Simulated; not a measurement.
# CuS2 (model structure): what the settings do to the optical spectrum, part 2 of 2

Settings are changed, step by step, from a base run on CuS2 (model structure). The cell was made here by substitution or stacking, whether or not such a phase is known.

DFT, PBE, plane-wave PAW, default files, scalar-relativistic, independent-particle optical response without local fields.

So far. Step 4 (Cutoff, 300 eV): The strongest peak stays at 1.51 eV, in 65 % of the base run's time. Step 5 (Biaxial strain, x +6.0 %, y +6.0 %): The strongest peak goes from 1.51 to 1.33 eV, at about the same cost.

## Step 7: Uniaxial strain, x +6.0 %

Deforming the cell changes overlaps and with them gaps and oscillator strengths.

File input.yaml:

```yaml
crystal:
  lattice:
    - [3.6047199281, 0.0, 0.0]
    - [0.0, 5.1281390153, 0.0]
    - [0.0, 0.0, 19.76]
  atoms:
    - { symbol: Cu, position: [0.0, 0.0, 0.5476612793] }
    - { symbol: Cu, position: [0.5, 0.5, 0.4523387207] }
    - { symbol: S, position: [0.0, 0.5, 0.5269020109] }
    - { symbol: S, position: [0.0, 0.5, 0.3796115027] }
    - { symbol: S, position: [0.5, 0.0, 0.4730979891] }
    - { symbol: S, position: [0.5, 0.0, 0.6203884973] }
kpoints:
  mp_grid: { grid: [10, 7, 1] }
scf:
  occupations: { method: fermi_dirac, width: 0.1 }
hamiltonian:
  xc: pbe
  pseudopotentials: { kind: paw }
output:
  optics:
    e_range: [0, 10]
    de: 0.05
    sigma: 0.1
    drude_damping: 0.05
    nscf_kmesh: { grid: [14, 10, 1] }
    bands: { spectra_wanted_up_to: 10 }
```

Launch:

```bash
dft run input.yaml --threads 4 --pin off --max-ram 8192MiB --backend cpu --events-out ev --progress --plain --runs-dir out
```

Numbers of over 12 decimals in the logs are rounded to 6 here.

The log of the run:

```text
[...]
Crystal: 6 atoms, lattice volume = 365.274 Å³
Basis set: ecut = 420 eV, 7127 PW (Γ)
Bands: 38, of which v1, the nominal top of the filled ones, is band 31 counted from 1 (30 counted from 0)
[...]
k-points: 24 of 70
[...]
SCF 1 converged in 11 iterations: F = -16856.675362 eV  dr2 = 4.18e-12
[...]
SCF converged after 11 iterations
Free energy (F): -16856.675362 eV
[...]
Fermi energy:    -2.154718 eV
[...]
(head of the table of spectra)
# intraband_term = drude
# n_periodic_directions = 2
[...]
# eps1_interband_at_0_completed(xx yy zz) = 34.082614 27.421121 9.018235
# k_sum = mesh_cells
# eps2_relative_error = 0.0007
# drude_weight_relative_error = 0.0061
# eps1_interband_at_0_relative_error = 0.0037
# f_sum_interband_n_eff(xx yy zz) = 25.864790 22.930482 25.742857
# f_sum_interband_n_eff_momentum_only(xx yy zz) = 28.900135 26.698108 28.888411
# fermi_ev = -2.157159
# fermi_mp_grid = 14 10 1
# fermi_mp_shift = 0 0 0
# occupation_method = fermi_dirac
# smearing_width_ev = 1e-1
# drude_damping_ev = 5e-2
[...]
# drude_plasma_energy_ev(xx yy zz) = 1.419388 2.591511 0.000000
# f_sum_intraband_n_eff(xx yy zz) = 0.533711 1.779139 0.000000
# f_sum_n_eff(xx yy zz) = 26.398501 24.709621 25.742857 of n_electrons = 62.000000
```

The job ended after 1.8 min (4 threads of Intel Xeon Platinum 8259CL at 2.50GHz (Skylake/Cascade Lake), shared host; peak memory 2.2 GiB; 6.9 min of CPU time).

This step gave:

* strongest absorbance peak: 1.310 eV
* peak absorbance: 26.62 %
* bands summed: 76
* spectra valid up to: 14.46 eV
* program's estimate of the k-sum error in Im epsilon: 0.07 %
* electrons in the f-sum: 26.40

The atoms keep their fractional positions in the strained cell; they aren't relaxed.

The absorbance of the free sheet, E ∥ x has structure finer than the step of the table below, so its rows give means over 0.25 eV, whole bins alone (the curve runs from 0.3 to 10 eV). Peaks (eV: height): base run 1.500: 24.5, 7.100: 17.1, 8.250: 22.1; uniaxial strain, x +6.0 % 1.300: 26.6, 8.050: 21.8, 8.900: 14.5.

The runs together, line E ∥ x. Absorbance of the free sheet, E ∥ x against photon energy; means over each step:

| photon energy (eV) | base run (%) | uniaxial strain, x +6.0 % (%) |
| --- | --- | --- |
| 0.50 | 2.93 | 6.93 |
| 0.75 | 9.83 | 12.2 |
| 1.00 | 15.1 | 14.3 |
| 1.25 | 16.5 | 23.3 |
| 1.50 | 22.6 | 15.4 |
| 1.75 | 17.1 | 7.33 |
| 2.00 | 8.82 | 5.46 |
| 2.25 | 7.15 | 4.44 |
| 2.50 | 4.78 | 3.28 |
| 2.75 | 3.48 | 2.73 |
| 3.00 | 2.87 | 2.71 |
| 3.25 | 2.71 | 3.01 |
| 3.50 | 2.87 | 2.57 |
| 3.75 | 2.89 | 1.45 |
| 4.00 | 2.50 | 1.04 |
| 4.25 | 1.59 | 1.03 |
| 4.50 | 1.09 | 2.03 |
| 4.75 | 0.937 | 2.72 |
| 5.00 | 2.07 | 2.20 |
| 5.25 | 3.33 | 3.07 |
| 5.50 | 3.06 | 2.33 |
| 5.75 | 3.79 | 1.52 |
| 6.00 | 4.08 | 3.93 |
| 6.25 | 3.37 | 9.72 |
| 6.50 | 4.78 | 11.2 |
| 6.75 | 11.8 | 13.0 |
| 7.00 | 15.4 | 15.3 |
| 7.25 | 14.4 | 13.2 |
| 7.50 | 15.3 | 14.4 |
| 7.75 | 14.3 | 14.5 |
| 8.00 | 14.5 | 19.2 |
| 8.25 | 20.7 | 14.8 |
| 8.50 | 18.5 | 11.7 |
| 8.75 | 14.1 | 13.1 |
| 9.00 | 13.0 | 13.7 |
| 9.25 | 13.6 | 10.9 |
| 9.50 | 10.9 | 9.86 |
| 9.75 | 9.06 | 9.11 |

The strongest peak goes from 1.51 to 1.31 eV, at about the same cost.

## Step 8: Coarser mesh, 8×6×1

A change of the response mesh tests the sum over the zone.

Edit input.yaml of step 7 so:

```diff
@@ -2,3 +2,3 @@
   lattice:
-    - [3.6047199281, 0.0, 0.0]
+    - [3.4006791775, 0.0, 0.0]
     - [0.0, 5.1281390153, 0.0]
@@ -25,3 +25,3 @@
     drude_damping: 0.05
-    nscf_kmesh: { grid: [14, 10, 1] }
+    nscf_kmesh: { grid: [8, 6, 1] }
     bands: { spectra_wanted_up_to: 10 }
```

The log of the run:

```text
[...]
Crystal: 6 atoms, lattice volume = 344.598 Å³
Basis set: ecut = 420 eV, 6761 PW (Γ)
Bands: 38, of which v1, the nominal top of the filled ones, is band 31 counted from 1 (30 counted from 0)
[...]
k-points: 24 of 70
[...]
SCF 1 converged in 11 iterations: F = -16856.862385 eV  dr2 = 6.67e-12
[...]
SCF converged after 11 iterations
Free energy (F): -16856.862385 eV
[...]
Fermi energy:    -1.928198 eV
[...]
(head of the table of spectra)
# intraband_term = drude
# n_periodic_directions = 2
[...]
# eps1_interband_at_0_completed(xx yy zz) = 20.186905 20.791585 9.230490
# k_sum = mesh_cells
# eps2_relative_error = 0.0007
# drude_weight_relative_error = 0.0013
# eps1_interband_at_0_relative_error = 0.0069
# f_sum_interband_n_eff(xx yy zz) = 26.398433 23.276171 26.239544
# f_sum_interband_n_eff_momentum_only(xx yy zz) = 29.270106 27.118747 29.280593
# fermi_ev = -1.928336
# fermi_mp_grid = 8 6 1
# fermi_mp_shift = 0 0 0
# occupation_method = fermi_dirac
# smearing_width_ev = 1e-1
# drude_damping_ev = 5e-2
[...]
# drude_plasma_energy_ev(xx yy zz) = 1.281904 2.576364 0.000000
# f_sum_intraband_n_eff(xx yy zz) = 0.410685 1.658870 0.000000
# f_sum_n_eff(xx yy zz) = 26.809118 24.935041 26.239544 of n_electrons = 62.000000
```

The job ended after 64 s (4 threads; peak memory 1.8 GiB).

Numbers from this step:

| Property | Result |
| --- | --- |
| strongest absorbance peak | 1.513 eV |
| peak absorbance | 24.56 % |
| spectra valid up to | 14.85 eV |
| electrons in the f-sum | 26.81 |

The absorbance of the free sheet, E ∥ x has structure finer than the step of the table below, so its rows give means over 0.5 eV, whole bins alone (the curve runs from 0.3 to 10 eV). Peaks (eV: height): base run 1.50: 24.5, 7.10: 17.1, 8.25: 22.1; coarser mesh, 8×6×1 1.50: 24.5, 7.10: 17.1, 8.25: 22.1.

The runs together, line E ∥ x. Table of absorbance of the free sheet, E ∥ x by photon energy; means over each step:

| photon energy (eV) | base run (%) | coarser mesh, 8×6×1 (%) |
| --- | --- | --- |
| 1.0 | 14.7 | 14.7 |
| 1.5 | 20.4 | 20.4 |
| 2.0 | 10.2 | 10.2 |
| 2.5 | 4.99 | 4.99 |
| 3.0 | 2.90 | 2.90 |
| 3.5 | 2.86 | 2.86 |
| 4.0 | 2.38 | 2.38 |
| 4.5 | 1.14 | 1.14 |
| 5.0 | 2.11 | 2.11 |
| 5.5 | 3.20 | 3.20 |
| 6.0 | 4.04 | 4.04 |
| 6.5 | 5.95 | 5.95 |
| 7.0 | 14.6 | 14.6 |
| 7.5 | 14.8 | 14.8 |
| 8.0 | 15.7 | 15.7 |
| 8.5 | 18.3 | 18.3 |
| 9.0 | 13.3 | 13.3 |
| 9.5 | 11.0 | 11.0 |

The strongest peak stays at 1.51 eV, in 63 % of the base run's time.

## Step 9: Runs side by side

Missteps, static runs and runs along another axis are left out of this table.

Times are for 4 threads of Intel Xeon Platinum 8259CL at 2.50GHz (Skylake/Cascade Lake), shared host. The runs compared:

| no. | run | strongest absorbance peak (eV) | time | memory (GiB) |
| --- | --- | --- | --- | --- |
| 1 | spectrum | 1.513 | 1.7 min | 2.1 |
| 2 | cutoff, 300 eV | 1.506 | 65 s | 1.6 |
| 3 | biaxial strain, x +6.0 %, y +6.0 % | 1.330 | 2 min | 2.2 |
| 4 | uniaxial strain, x +6.0 % | 1.310 | 1.8 min | 2.2 |
| 5 | coarser mesh, 8×6×1 | 1.513 | 64 s | 1.8 |

## Step 10: What came out

| Quantity | Value |
| --- | --- |
| strongest absorbance peak | 1.51 eV |
| peak absorbance | 24.6 % |

In the base run the highest peak of the absorbance, the carriers’ rise at the lowest energies apart, is 24.6 % of normally incident light, at 1.51 eV (E ∥ x, up to 10 eV). The carriers' damping of 0.05 eV is typed, not computed; it shapes the response at the lowest energies. The run has no spin polarisation; magnetic order or correlation, untested here, could change the spectrum. In the base run the cell is 19.8 Å high, and the in-plane polarisability is (ε − 1) times that height over 4π; a run in another cell uses its own height. The Fermi-Dirac width of 0.1 eV acts as an electron temperature of 1200 K in the carriers' term.

[Logs are printed without paths, hosts, clocks, repeated set-up lines and the standing remarks that a program may print on its own settings, such as how far it seeks lower states.]

[Hosts, paths, dates, database ids (printed as entryN), source tags and the programs' standing remarks are cut or masked in the printed files.]
